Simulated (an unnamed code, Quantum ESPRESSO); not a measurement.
**Gd2O3 (P-3m1): modes at Γ and the response to a field**

Aim: the zone-centre modes of Gd2O3 (P-3m1).

Program: Quantum ESPRESSO 7.5. Level of theory: DFT PBEsol, scalar-relativistic, plane waves, PseudoDojo norm-conserving, 4f in core pseudopotentials. Results are calculated unless marked as measured.

### 1. The structure

Symmetry: P-3m1, No. 164, trigonal system. The conventional cell has a = 3.729 Å, b = 3.729 Å, c = 5.894 Å, α = 90.00°, β = 90.00°, γ = 120.00°. Nearest to Gd lie 7 O at 2.24 to 2.60 Å. Nearest to O lie 6 Gd at 2.60 Å. O has 4 Gd at 2.24 to 2.34 Å nearest. Farther neighbours and most contacts between anions are not listed.

As a file:

```cif
data_structure
_symmetry_space_group_name_H-M 'P 1'
_symmetry_Int_Tables_number 1
_cell_length_a 3.7285
_cell_length_b 3.7285
_cell_length_c 5.8941
_cell_angle_alpha 90.000
_cell_angle_beta 90.000
_cell_angle_gamma 120.000
_cell_volume 70.96
loop_
_atom_site_label
_atom_site_type_symbol
_atom_site_fract_x
_atom_site_fract_y
_atom_site_fract_z
_atom_site_occupancy
Gd1 Gd 0.66667 0.33333 0.75212 1
Gd2 Gd 0.33333 0.66667 0.24788 1
O3 O 0.00000 0.00000 0.00000 1
O4 O 0.66667 0.33333 0.35431 1
O5 O 0.33333 0.66667 0.64569 1
```

### 2. A probe with smearing

Before anything dear is run, a loose run with smearing shows whether this is a metal and how far the cell is from rest.

probe.in

```
&CONTROL
  calculation = 'scf'
  prefix      = 'x'
  outdir      = './tmp'
  pseudo_dir  = './pseudo'
  tprnfor     = .true.
  tstress     = .true.
  verbosity   = 'high'
/
&SYSTEM
  ibrav       = 0
  nat         = 5
  ntyp        = 2
  ecutwfc     = 84.0
  input_dft   = 'pbesol'
  occupations = 'smearing'
  smearing    = 'gaussian'
  degauss     = 0.01
/
&ELECTRONS
  conv_thr         = 1.0d-07
  mixing_beta      = 0.7
  electron_maxstep = 100
/
ATOMIC_SPECIES
 Gd    157.2500  Gd.upf
 O      15.9990  O.upf
CELL_PARAMETERS angstrom
     3.728525920    0.000000000    0.000000000
    -1.864262960    3.228998160    0.000000000
     0.000000000    0.000000000    5.894128760
ATOMIC_POSITIONS crystal
 Gd     0.666666670   0.333333330   0.752123250
 Gd     0.333333330   0.666666670   0.247876750
 O      0.000000000   0.000000000   0.000000000
 O      0.666666670   0.333333330   0.354310870
 O      0.333333330   0.666666670   0.645689130
K_POINTS automatic
 6 6 4 0 0 0
```

Run with:

```console
$ OMP_NUM_THREADS=1 mpirun -n 4 pw.x -nk 4 -in probe.in > probe.out
```

The log of the run:

```text
[banners, grids, parts of the stress and lines that vanish by symmetry left out]
Program PWSCF v.7.5
     IMPORTANT: XC functional enforced from input :
     Exchange-correlation= PBESOL
                           (   1   4  10   8   0   0   0)
[...]
kinetic-energy cutoff     =      84.0000  Ry
     charge density cutoff     =     336.0000  Ry
     scf convergence threshold =      1.0E-07
[...]
Exchange-correlation= PBESOL
                           (   1   4  10   8   0   0   0)
[...]
12 Sym. Ops., with inversion, found
[...]
(     0          1          0      )
                  (     0          0          1      )
[...]
(  0.0000000  1.0000000  0.0000000 )
                  (  0.0000000  0.0000000  1.0000000 )
[...]
(    -1         -1          0      )
[...]
( -0.8660254 -0.5000000  0.0000000 )
                  (  0.0000000  0.0000000  1.0000000 )
[...]
number of k points=    24  Gaussian smearing, width (Ry)=  0.0100
[...]
End of self-consistent calculation
[...]
the Fermi energy is    11.8201 ev
!    total energy              =    -265.78630213 Ry
[...]
convergence has been achieved in  14 iterations
[...]
atom    1 type  1   force =     0.00000000    0.00000000   -0.01685924
     atom    2 type  1   force =    -0.00000000   -0.00000000    0.01685924
     atom    3 type  2   force =     0.00000000   -0.00000000    0.00000000
     atom    4 type  2   force =     0.00000000    0.00000000   -0.00209604
     atom    5 type  2   force =     0.00000000    0.00000000    0.00209604
[...]
Total force =     0.024026     Total SCF correction =     0.000106
[...]
total   stress  (Ry/bohr**3)                   (kbar)     P=      -62.92
[...]
XML data file, charge density, pseudopotentials, collected wavefunctions

   JOB DONE.
```

Run time: 26 s. Hardware: 4 MPI ranks of Arm Neoverse V2, shared host.

Numbers from this step:

```yaml
volume_per_atom: 14.19 Å³
pressure: -6.292 GPa
gap_on_the_k_mesh: 4.002 eV
```

A gap of 4.0 eV opens on this mesh, so the crystal is taken as an insulator; the start stands at -6.3 GPa.

### 3. Relaxing the cell and atoms

The relaxation runs at a cutoff a fifth above that of the response, since stress converges more slowly with the basis than frequencies do. Forces and stress are brought to rest with tight thresholds.

relax.in

```
&CONTROL
  calculation   = 'vc-relax'
  prefix        = 'x'
  outdir        = './tmp'
  pseudo_dir    = './pseudo'
  tprnfor       = .true.
  tstress       = .true.
  forc_conv_thr = 2.0d-05
  etot_conv_thr = 1.0d-07
  nstep         = 40
/
&SYSTEM
  ibrav       = 0
  nat         = 5
  ntyp        = 2
  ecutwfc     = 101
  input_dft   = 'pbesol'
  occupations = 'fixed'
  nbnd        = 22
/
&ELECTRONS
  conv_thr         = 1.0d-11
  mixing_beta      = 0.7
  electron_maxstep = 100
/
&IONS
/
&CELL
  press_conv_thr = 0.2
/
ATOMIC_SPECIES
 Gd    157.2500  Gd.upf
 O      15.9990  O.upf
CELL_PARAMETERS angstrom
     3.728525920    0.000000000    0.000000000
    -1.864262960    3.228998160    0.000000000
     0.000000000    0.000000000    5.894128760
ATOMIC_POSITIONS crystal
 Gd     0.666666670   0.333333330   0.752123250
 Gd     0.333333330   0.666666670   0.247876750
 O      0.000000000   0.000000000   0.000000000
 O      0.666666670   0.333333330   0.354310870
 O      0.333333330   0.666666670   0.645689130
K_POINTS automatic
 9 9 4 0 0 0
```

Run with:

```console
$ OMP_NUM_THREADS=1 mpirun -n 4 pw.x -nk 4 -in relax.in > relax.out
```

The log of the run:

```text
[banners, grids, parts of the stress and lines that vanish by symmetry left out]
[banner, memory and clock lines left out]
Program PWSCF v.7.5

[...]
Exchange-correlation= PBESOL
                           (   1   4  10   8   0   0   0)
[...]
kinetic-energy cutoff     =     101.0000  Ry
     charge density cutoff     =     404.0000  Ry
     scf convergence threshold =      1.0E-11
[...]
energy convergence thresh.=      1.0E-07
     force convergence thresh. =      2.0E-05
     press convergence thresh. =      2.0E-01
     Exchange-correlation= PBESOL
                           (   1   4  10   8   0   0   0)
[...]
12 Sym. Ops., with inversion, found
[...]
number of k points=    43
[...]
End of self-consistent calculation
[...]
highest occupied, lowest unoccupied level (ev):     9.8196   13.8214
!    total energy              =    -265.78635857 Ry
[...]
convergence has been achieved in  35 iterations
[...]
atom    1 type  1   force =    -0.00000000   -0.00000000   -0.01687006
     atom    2 type  1   force =     0.00000000   -0.00000000    0.01687006
     atom    3 type  2   force =     0.00000000    0.00000000    0.00000000
     atom    4 type  2   force =     0.00000000    0.00000000   -0.00208824
     atom    5 type  2   force =     0.00000000    0.00000000    0.00208824
     Total force =     0.024040     Total SCF correction =     0.000005
[...]
total   stress  (Ry/bohr**3)                   (kbar)     P=      -62.52
[...]
number of bfgs steps    =   0
[...]
CELL_PARAMETERS (angstrom)
[...]
ATOMIC_POSITIONS (crystal)
Gd               0.6666666700        0.3333333300        0.7506086490
Gd               0.3333333300        0.6666666700        0.2493913510
O                0.0000000000        0.0000000000        0.0000000000
O                0.6666666700        0.3333333300        0.3541233866
[...]
New effective cutoffs (rho, wfc):  413.28  103.32
[...]
End of self-consistent calculation
[...]
highest occupied, lowest unoccupied level (ev):    10.2455   14.2561
!    total energy              =    -265.79051640 Ry
[...]
convergence has been achieved in  10 iterations
[...]
atom    1 type  1   force =    -0.00000000   -0.00000000   -0.00011599
     atom    2 type  1   force =     0.00000000    0.00000000    0.00011599
     atom    3 type  2   force =     0.00000000    0.00000000    0.00000000
     atom    4 type  2   force =     0.00000000    0.00000000    0.00236441
     atom    5 type  2   force =     0.00000000    0.00000000   -0.00236441
     Total force =     0.003348     Total SCF correction =     0.000002
[...]
total   stress  (Ry/bohr**3)                   (kbar)     P=      -10.82
[...]
number of bfgs steps    =   1
[...]
CELL_PARAMETERS (angstrom)
[...]
ATOMIC_POSITIONS (crystal)
[...]
New effective cutoffs (rho, wfc):  414.96  103.74
[...]
End of self-consistent calculation
[...]
highest occupied, lowest unoccupied level (ev):    10.3371   14.3575
!    total energy              =    -265.79064780 Ry
[...]
convergence has been achieved in  10 iterations
[...]
atom    1 type  1   force =     0.00000000   -0.00000000    0.00172720
     atom    2 type  1   force =    -0.00000000   -0.00000000   -0.00172720
     atom    3 type  2   force =     0.00000000    0.00000000   -0.00000000
[...]
!    total energy              =    -265.79067758 Ry
[...]
convergence has been achieved in   8 iterations
[...]
Total force =     0.000152     Total SCF correction =     0.000001
[...]
total   stress  (Ry/bohr**3)                   (kbar)     P=       -0.03
[...]
number of bfgs steps    =   8
[...]
highest occupied, lowest unoccupied level (ev):    10.3525   14.3810
!    total energy              =    -265.79067761 Ry
[...]
convergence has been achieved in   8 iterations
[...]
Total force =     0.000111     Total SCF correction =     0.000000
[...]
total   stress  (Ry/bohr**3)                   (kbar)     P=       -0.00
[...]
number of bfgs steps    =   9
[...]
New effective cutoffs (rho, wfc):  415.27  103.90
[...]
highest occupied, lowest unoccupied level (ev):    10.3528   14.3814
!    total energy              =    -265.79067763 Ry
[...]
convergence has been achieved in   8 iterations
[...]
Total force =     0.000051     Total SCF correction =     0.000000
[...]
total   stress  (Ry/bohr**3)                   (kbar)     P=        0.00
[...]
number of bfgs steps    =  10
[...]
small trust_radius: resetting bfgs history
[...]
CELL_PARAMETERS (angstrom)
[...]
ATOMIC_POSITIONS (crystal)
[...]
New effective cutoffs (rho, wfc):  415.27  103.90
[...]
End of self-consistent calculation
[...]
highest occupied, lowest unoccupied level (ev):    10.3527   14.3814
!    total energy              =    -265.79067763 Ry
[...]
convergence has been achieved in   5 iterations
[...]
atom    3 type  2   force =     0.00000000    0.00000000    0.00000000
     atom    4 type  2   force =     0.00000000    0.00000000    0.00000363
     atom    5 type  2   force =    -0.00000000   -0.00000000   -0.00000363
     Total force =     0.000023     Total SCF correction =     0.000000
[...]
total   stress  (Ry/bohr**3)                   (kbar)     P=       -0.01
[...]
bfgs converged in  12 scf cycles and  11 bfgs steps
[...]
End of BFGS Geometry Optimization
     Final enthalpy           =    -265.7906776313 Ry
     File ./tmp/x.bfgs deleted, as requested
[...]
CELL_PARAMETERS (angstrom)
[...]
ATOMIC_POSITIONS (crystal)
[...]
O                0.6666666700        0.3333333300        0.3547656665
O                0.3333333300        0.6666666700        0.6452343335
[...]
Final scf calculation at the relaxed structure.
[...]
kinetic-energy cutoff     =     101.0000  Ry
     charge density cutoff     =     404.0000  Ry
     scf convergence threshold =      1.0E-13
[...]
press convergence thresh. =      2.0E-01
     Exchange-correlation= PBESOL
                           (   1   4  10   8   0   0   0)
[...]
12 Sym. Ops., with inversion, found
[...]
number of k points=    43
[...]
c_bands:  1 eigenvalues not converged
     c_bands:  1 eigenvalues not converged
     c_bands:  1 eigenvalues not converged
     c_bands:  1 eigenvalues not converged
     c_bands:  1 eigenvalues not converged
[...]
End of self-consistent calculation
[...]
highest occupied, lowest unoccupied level (ev):    10.3527   14.3814
!    total energy              =    -265.79067216 Ry
[...]
convergence has been achieved in  34 iterations
[...]
atom    1 type  1   force =     0.00000000    0.00000000    0.00001643
     atom    2 type  1   force =     0.00000000    0.00000000   -0.00001643
     atom    3 type  2   force =     0.00000000    0.00000000    0.00000000
     atom    4 type  2   force =     0.00000000    0.00000000    0.00000320
     atom    5 type  2   force =     0.00000000    0.00000000   -0.00000320
     Total force =     0.000024     Total SCF correction =     0.000001
[...]
total   stress  (Ry/bohr**3)                   (kbar)     P=       -0.00
[...]
XML data file, charge density, pseudopotentials, collected wavefunctions
```

It took 9.8 min on 4 MPI ranks.

The steps of the relaxation:

```tsv
step	energy less that of the first step (eV)	largest force (eV/Å)	pressure (GPa)	volume (Å³)
1	0.0000	0.4337	-6.25	70.96
2	-0.0566	0.0608	-1.08	68.72
3	-0.0584	0.0513	-0.01	68.27
4	-0.0586	0.0287	0.05	68.22
5	-0.0587	0.0033	0.02	68.20
6	-0.0588	0.0054	0.00	68.20
7	-0.0588	0.0047	0.00	68.20
8	-0.0588	0.0033	-0.01	68.20
9	-0.0588	0.0021	0.00	68.20
10	-0.0588	0.0020	0.00	68.20
11	-0.0588	0.0009	0.00	68.20
12	-0.0588	0.0004	0.00	68.20
13	-0.0587	0.0004	0.00	68.20
```

```tsv
conventional cell, symmetrised	before	after	change
a (Å)	3.729	3.681	-1.3 %
b (Å)	3.729	3.681	-1.3 %
c (Å)	5.894	5.810	-1.4 %
volume (Å³/atom)	14.19	13.64	-3.9 %
```

The relaxed structure:

```xyz
5
Lattice="3.6814 0.0000 0.0000 -1.8407 3.1882 0.0000 0.0000 0.0000 5.8104" Properties=species:S:1:pos:R:3 pbc="T T T"
Gd    1.8407    1.0627    4.3630
Gd    0.0000    2.1254    1.4474
O     0.0000    0.0000    0.0000
O     1.8407    1.0627    2.0613
O     0.0000    2.1254    3.7491
```

The last row of the table of steps is pw.x's closing run on a basis chosen anew for the final cell, so its energy can jump.

Numbers from this step:

```yaml
volume_per_atom: 13.64 Å³
pressure: 0 GPa
gap_on_the_k_mesh: 4.029 eV
```

The volume changes by -3.9 % from the cell with which this run began.

### 4. Ground state

Perturbation theory inherits every error of the wavefunctions, so the threshold is set near the limit of the arithmetic. With a gap, occupations are fixed, which also allows the response to an electric field.

scf.in

```
&CONTROL
  calculation = 'scf'
  prefix      = 'x'
  outdir      = './tmp'
  pseudo_dir  = './pseudo'
  tprnfor     = .true.
  tstress     = .true.
/
&SYSTEM
  ibrav       = 0
  nat         = 5
  ntyp        = 2
  ecutwfc     = 84.0
  input_dft   = 'pbesol'
  occupations = 'fixed'
  nbnd        = 22
/
&ELECTRONS
  conv_thr         = 1.0d-12
  mixing_beta      = 0.7
  electron_maxstep = 100
/
ATOMIC_SPECIES
 Gd    157.2500  Gd.upf
 O      15.9990  O.upf
CELL_PARAMETERS angstrom
     3.681363667    0.000000000    0.000000000
    -1.840681833    3.188154456    0.000000000
     0.000000000    0.000000000    5.810410135
ATOMIC_POSITIONS crystal
 Gd     0.666666667   0.333333333   0.750893399
 Gd     0.333333333   0.666666667   0.249106601
 O      0.000000000   0.000000000   0.000000000
 O      0.666666667   0.333333333   0.354765666
 O      0.333333333   0.666666667   0.645234334
K_POINTS automatic
 9 9 4 0 0 0
```

Run with:

```console
$ OMP_NUM_THREADS=1 mpirun -n 4 pw.x -nk 4 -in scf.in > scf.out
```

The log of the run:

```text
[banners, grids, parts of the stress and lines that vanish by symmetry left out]
[banner, memory and clock lines left out]
Program PWSCF v.7.5

[...]
Exchange-correlation= PBESOL
                           (   1   4  10   8   0   0   0)
[...]
kinetic-energy cutoff     =      84.0000  Ry
     charge density cutoff     =     336.0000  Ry
     scf convergence threshold =      1.0E-12
[...]
Exchange-correlation= PBESOL
                           (   1   4  10   8   0   0   0)
[...]
12 Sym. Ops., with inversion, found
[...]
number of k points=    43
[...]
c_bands:  1 eigenvalues not converged
[...]
End of self-consistent calculation
[...]
highest occupied, lowest unoccupied level (ev):    10.3527   14.3814
!    total energy              =    -265.79061792 Ry
[...]
convergence has been achieved in  37 iterations
[...]
atom    1 type  1   force =     0.00000000    0.00000000    0.00001648
     atom    2 type  1   force =     0.00000000    0.00000000   -0.00001648
     atom    3 type  2   force =    -0.00000000   -0.00000000    0.00000000
     atom    4 type  2   force =     0.00000000    0.00000000    0.00000075
     atom    5 type  2   force =     0.00000000   -0.00000000   -0.00000075
     Total force =     0.000023     Total SCF correction =     0.000000
[...]
total   stress  (Ry/bohr**3)                   (kbar)     P=       -0.29
[...]
XML data file, charge density, pseudopotentials, collected wavefunctions
```

It took 96 s on 4 MPI ranks.

Read from the output:

| Item | Value |
| --- | --- |
| pressure | -0.02867 GPa |

The cell stands at -0.029 GPa, close enough for phonons.

(Continued in part 2 of 4.)

[Host names and launcher messages were left out of these logs when they were recorded.]

[Logs are printed without paths, hosts, clocks, repeated set-up lines and the standing remarks that a program may print on its own settings, such as how far it seeks lower states.]

[Hosts, paths, dates, database ids (printed as entryN), source tags and the programs' standing remarks are cut or masked in the printed files.]
